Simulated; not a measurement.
# From HSE06 to G0W0: Te3As2 (Kalgoorlieite)

Aim: the quasiparticle gap of Te3As2 (Kalgoorlieite), starting from HSE06.

Calculated with an electronic-structure code; HSE06, then G0W0 on it, plane waves, PAW.

**Experimental background.**

- Gap 0.46 eV: band gap, earlier experiment; bulk crystal (quoted in “Nonlinear optical properties of arsenic telluride and its use in ultrafast fiber lasers”, 2020, pmc:7498598).

Report form: the programs' logs are mostly left out.

In doubt: masses and optical values from hybrid runs of this build are listed as unsure (step 3), which bears on the screening that GW takes from such a start.

### Step 1. Set-up

Symmetry: C2/m, No. 12, monoclinic system. The conventional cell has a = 14.357 Å, b = 4.020 Å, c = 9.899 Å, α = 90.00°, β = 95.11°, γ = 90.00°. Te has 3 As at 2.74 to 2.99 Å nearest. Te has 3 As at 2.65 to 2.95 Å nearest. Nearest to Te lie 3 As at 2.76 to 2.82 Å. As has 6 Te at 2.76 to 2.99 Å nearest. Nearest to As lie 3 Te at 2.65 to 2.74 Å. Farther neighbours and most contacts between anions are not listed.

The cell and positions come from the Crystallography Open Database and are kept as given unless a step says otherwise. Spin-orbit coupling is left out unless a step names it. The default PAW set here is soft_2. Its files were made with PBE.

### Step 2. The starting point: HSE06

HSE06 mixes in a quarter of exact exchange at short range. Exchange couples all pairs of k points, which makes a full band path dear, so levels are read on the mesh and at chosen points.

This step: DFT, HSE06, plane waves, PAW.

Contents of input.yaml:

```yaml
crystal:
  lattice:
    - [7.17865, -2.00995, 0.0]
    - [7.17865, 2.00995, 0.0]
    - [-0.8811692412, 0.0, 9.859702925]
  atoms:
    - { symbol: Te, position: [0.0289, 0.0289, 0.2868] }
    - { symbol: Te, position: [0.9711, 0.9711, 0.7132] }
    - { symbol: Te, position: [0.7777, 0.7777, 0.339] }
    - { symbol: Te, position: [0.2223, 0.2223, 0.661] }
    - { symbol: Te, position: [0.3744, 0.3744, 0.0355] }
    - { symbol: Te, position: [0.6256, 0.6256, 0.9645] }
    - { symbol: As, position: [0.2026, 0.2026, 0.1408] }
    - { symbol: As, position: [0.7974, 0.7974, 0.8592] }
    - { symbol: As, position: [0.6133, 0.6133, 0.4406] }
    - { symbol: As, position: [0.3867, 0.3867, 0.5594] }
kpoints:
  mp_grid: { grid: [4, 4, 2] }
  band_path:
    path:
      - [0.0, 0.0, 0.0]
      - [-0.26975513, 0.26975513, 0.0]
      - [-0.73024487, -0.26975513, 0.0]
      - [-0.5, -0.5, 0.0]
      - [-0.5, -0.5, 0.5]
      - [-0.73279539, -0.26720461, 0.5]
      - [-0.26720461, 0.26720461, 0.5]
      - [0.0, 0.0, 0.5]
      - [-0.592097948, -0.407902052, 0.0]
      - [0.0, 0.0, 0.3]
    npoints: 1
hamiltonian:
  xc: hse06
scf:
  occupations: { method: fixed }
  n_extra_bands: 7
output:
  eigenvalues: true
```

Command:

```bash
$ dft run input.yaml --threads 3 --pin off --max-ram 92160MiB --backend cuda --events-out ev --progress --plain --runs-dir out --devices 1 --max-vram 13GiB
```

The job ended after 96 s (1 × NVIDIA H100 80GB HBM3 (shared by 6 runs) with 3 threads of AMD EPYC 7R13 (Zen 3), shared host; peak memory 2 GiB; 3.3 min of CPU time).

Numbers from this step:

| Item | Value |
| --- | --- |
| gap | 0.7268 eV |
| valence top at | k = (0.000, 0.000, 0.300) |
| conduction bottom at | M_2 |
| least direct gap | 0.8214 eV |
| exact-exchange fraction | 0.25 |

The gap is indirect, with the least direct gap 0.09 eV higher.

### Step 3. G0W0 on the 4×4×2 mesh

G0W0 replaces the xc potential by the self-energy, built once from these orbitals. Only a window of levels is corrected, while the sums run over the empty bands that the input names.

This step: G0W0 on HSE06, plane waves, PAW.

input.yaml, the sections that differ from step 2:

```yaml
kpoints:
  mp_grid: { grid: [4, 4, 2] }
scf:
  occupations: { method: fixed }
gw:
  n_empty_bands: 1070
  ecut_chi: 140.0
  qp_bands: [v3, c3]
  qp_kpoints: band_edges
  screening: { model: contour_deformation }
# crystal, hamiltonian: as in step 2
# output: removed
```

Run time: 7.3 min. Hardware: 1 × NVIDIA H100 80GB HBM3 (shared by 6 runs) with 3 threads; peak memory 6 GiB; 11 min of CPU time.

Numbers from this step:

| Quantity | Value |
| --- | --- |
| bands summed | 1148 |
| RPA ε∞ on this mesh (eigenvalues) | 17.53, 33.36, 35.02 |
| plane waves in the screening matrix | 1059 |
| q-points in the mesh | 32 |
| G0W0 gap on the mesh | 0.7941 eV |
| k of the valence top | 0.25, 0.25, -0.5 |
| k of the conduction bottom | -0.5, -0.5, -0.5 |
| starting gap on the mesh | 0.8027 eV |
| Z at the valence top | 0.7687 |
| Z at the conduction bottom | 0.7705 |
| least direct G0W0 gap on the computed points | 0.8686 eV |

The gap on the mesh goes from 0.80 eV to 0.79 eV, a correction of −0.01 eV. Between the two edge states, bare exchange in place of the xc potential would open the gap by 3.40 eV, and correlation takes back 3.41 eV. The start differs from the 0.73 eV found before because this mesh misses an edge.

Limits: finite bands, cutoff and mesh; mesh may overstate the screening; no spin-orbit coupling; coarse k mesh. v1 is the top filled band, c1 the lowest empty one. The levels before and after the correction (eV, zero at the valence-band top of each column):

```
       conduction bottom  valence top
HSE06               0.80         0.00
 G0W0               0.79         0.00
```

```
                     level  occupation  energy (eV)
HSE06  (0.25 0.25 -0.5) v3           2       -0.591
HSE06  (0.25 0.25 -0.5) v2           2       -0.285
HSE06  (0.25 0.25 -0.5) v1           2        0.000
HSE06  (0.25 0.25 -0.5) c1           0        0.941
HSE06  (0.25 0.25 -0.5) c2           0        1.149
HSE06  (0.25 0.25 -0.5) c3           0        1.402
HSE06  (-0.5 -0.5 -0.5) v3           2       -0.323
HSE06  (-0.5 -0.5 -0.5) v2           2       -0.300
HSE06  (-0.5 -0.5 -0.5) v1           2       -0.074
HSE06  (-0.5 -0.5 -0.5) c1           0        0.803
HSE06  (-0.5 -0.5 -0.5) c2           0        0.927
HSE06  (-0.5 -0.5 -0.5) c3           0        1.290
 G0W0  (0.25 0.25 -0.5) v3           2       -0.584
 G0W0  (0.25 0.25 -0.5) v2           2       -0.261
 G0W0  (0.25 0.25 -0.5) v1           2        0.000
 G0W0  (0.25 0.25 -0.5) c1           0        0.929
 G0W0  (0.25 0.25 -0.5) c2           0        1.116
 G0W0  (0.25 0.25 -0.5) c3           0        1.387
 G0W0  (-0.5 -0.5 -0.5) v3           2       -0.297
 G0W0  (-0.5 -0.5 -0.5) v2           2       -0.303
 G0W0  (-0.5 -0.5 -0.5) v1           2       -0.075
 G0W0  (-0.5 -0.5 -0.5) c1           0        0.794
 G0W0  (-0.5 -0.5 -0.5) c2           0        0.903
 G0W0  (-0.5 -0.5 -0.5) c3           0        1.279
```

Mean over the mesh in bins of 0.25 1/Å. Table of static inverse dielectric function, diagonal by length of q+G:

```csv
length of q+G (Å⁻¹),"static inverse dielectric function, diagonal"
0.30,0.0838
0.51,0.141
0.77,0.218
1.01,0.305
1.28,0.396
1.52,0.480
1.76,0.551
2.01,0.619
2.26,0.677
2.50,0.724
2.75,0.765
3.00,0.799
3.25,0.831
3.51,0.860
3.75,0.886
4.00,0.908
4.25,0.926
4.50,0.940
4.75,0.951
5.00,0.960
5.25,0.968
5.50,0.974
5.75,0.980
5.97,0.983
```

How the two edges are built up, in eV (the quasiparticle level is the starting level plus Σx plus Σc less Vxc):

| run | edge | start | Σx | Σc | Vxc | Z | QP |
| --- | --- | --- | --- | --- | --- | --- | --- |
| G0W0 | valence top | 8.97 | -14.90 | 0.21 | -14.55 | 0.77 | 8.83 |
| G0W0 | conduction bottom | 9.77 | -10.38 | -3.19 | -13.43 | 0.77 | 9.63 |

For a hybrid start, Vxc holds its share of exact exchange.

The mesh misses an edge: the HSE06 gap is 0.80 eV on it and 0.73 eV over the chosen points and its own mesh together. Taking the shift of −0.01 eV as rigid gives 0.72 eV for the zone.

### Step 4. Outcome

| Quantity | Value |
| --- | --- |
| HSE06 gap | 0.73 eV, indirect |
| G0W0 gap on the mesh | 0.79 eV, from k = (0.250, 0.250, -0.500) to k = (-0.500, -0.500, -0.500) |
| G0W0 gap over the zone (rigid shift) | 0.72 eV |
| GW settings | 4×4×2 mesh, 1070 empty bands, screening to 140 eV |
| known limits | not at the basis limit; mesh may overstate the screening; no spin-orbit coupling; coarse k mesh |

G0W0 changes the gap by −0.01 eV, from 0.80 eV to 0.79 eV on the mesh: the valence edge shifts by −0.14 eV and the conduction edge by −0.15 eV on the run's own scale. Z is 0.77 and 0.77 at the edges, as usual for well-defined quasiparticles. The GW step took 7.3 min, about 4.6 times the 96 s of the HSE06 step. Bands and cutoff are finite, so the gap is not at the basis limit. The miss can reach some tenths of an eV and take either sign; the mesh is an error of its own. Against experiment, by G0W0@HSE06: the gap of 0.72 eV lies +0.26 eV from the measured 0.46 eV (kind not stated, quoted 2020). The calculation has static nuclei and no excitons; a measured gap holds zero-point and thermal motion, which mostly lowers it. With atoms this heavy the missing spin-orbit coupling can matter too. The 4×4×2 mesh is coarse for this cell (its supercell is 20 Å along the shortest edge). The RPA ε∞ on it, from the HSE06 start, is 17.53, 33.36 and 35.02; such meshes misread the long-range screening, most where the gap is narrow. The RPA ε∞ on this mesh reaches over 25; with a narrow direct gap a coarse mesh can overstate it, and the correction is then too small.

[Paths, hosts, dates, memory and timing lines, banners, echoed tables and standing remarks are left out of the program output.]

[Logs are printed without paths, hosts, clocks, repeated set-up lines and the standing remarks that a program may print on its own settings, such as how far it seeks lower states.]

[Runs of the session that timed out or met a known fault of the program may be left out.]

[Cells called generated may have been cut or substituted from an entry of the Crystallography Open Database or the Materials Project.]

[Hosts, paths, dates, database ids (printed as entryN), source tags and the programs' standing remarks are cut or masked in the printed files.]
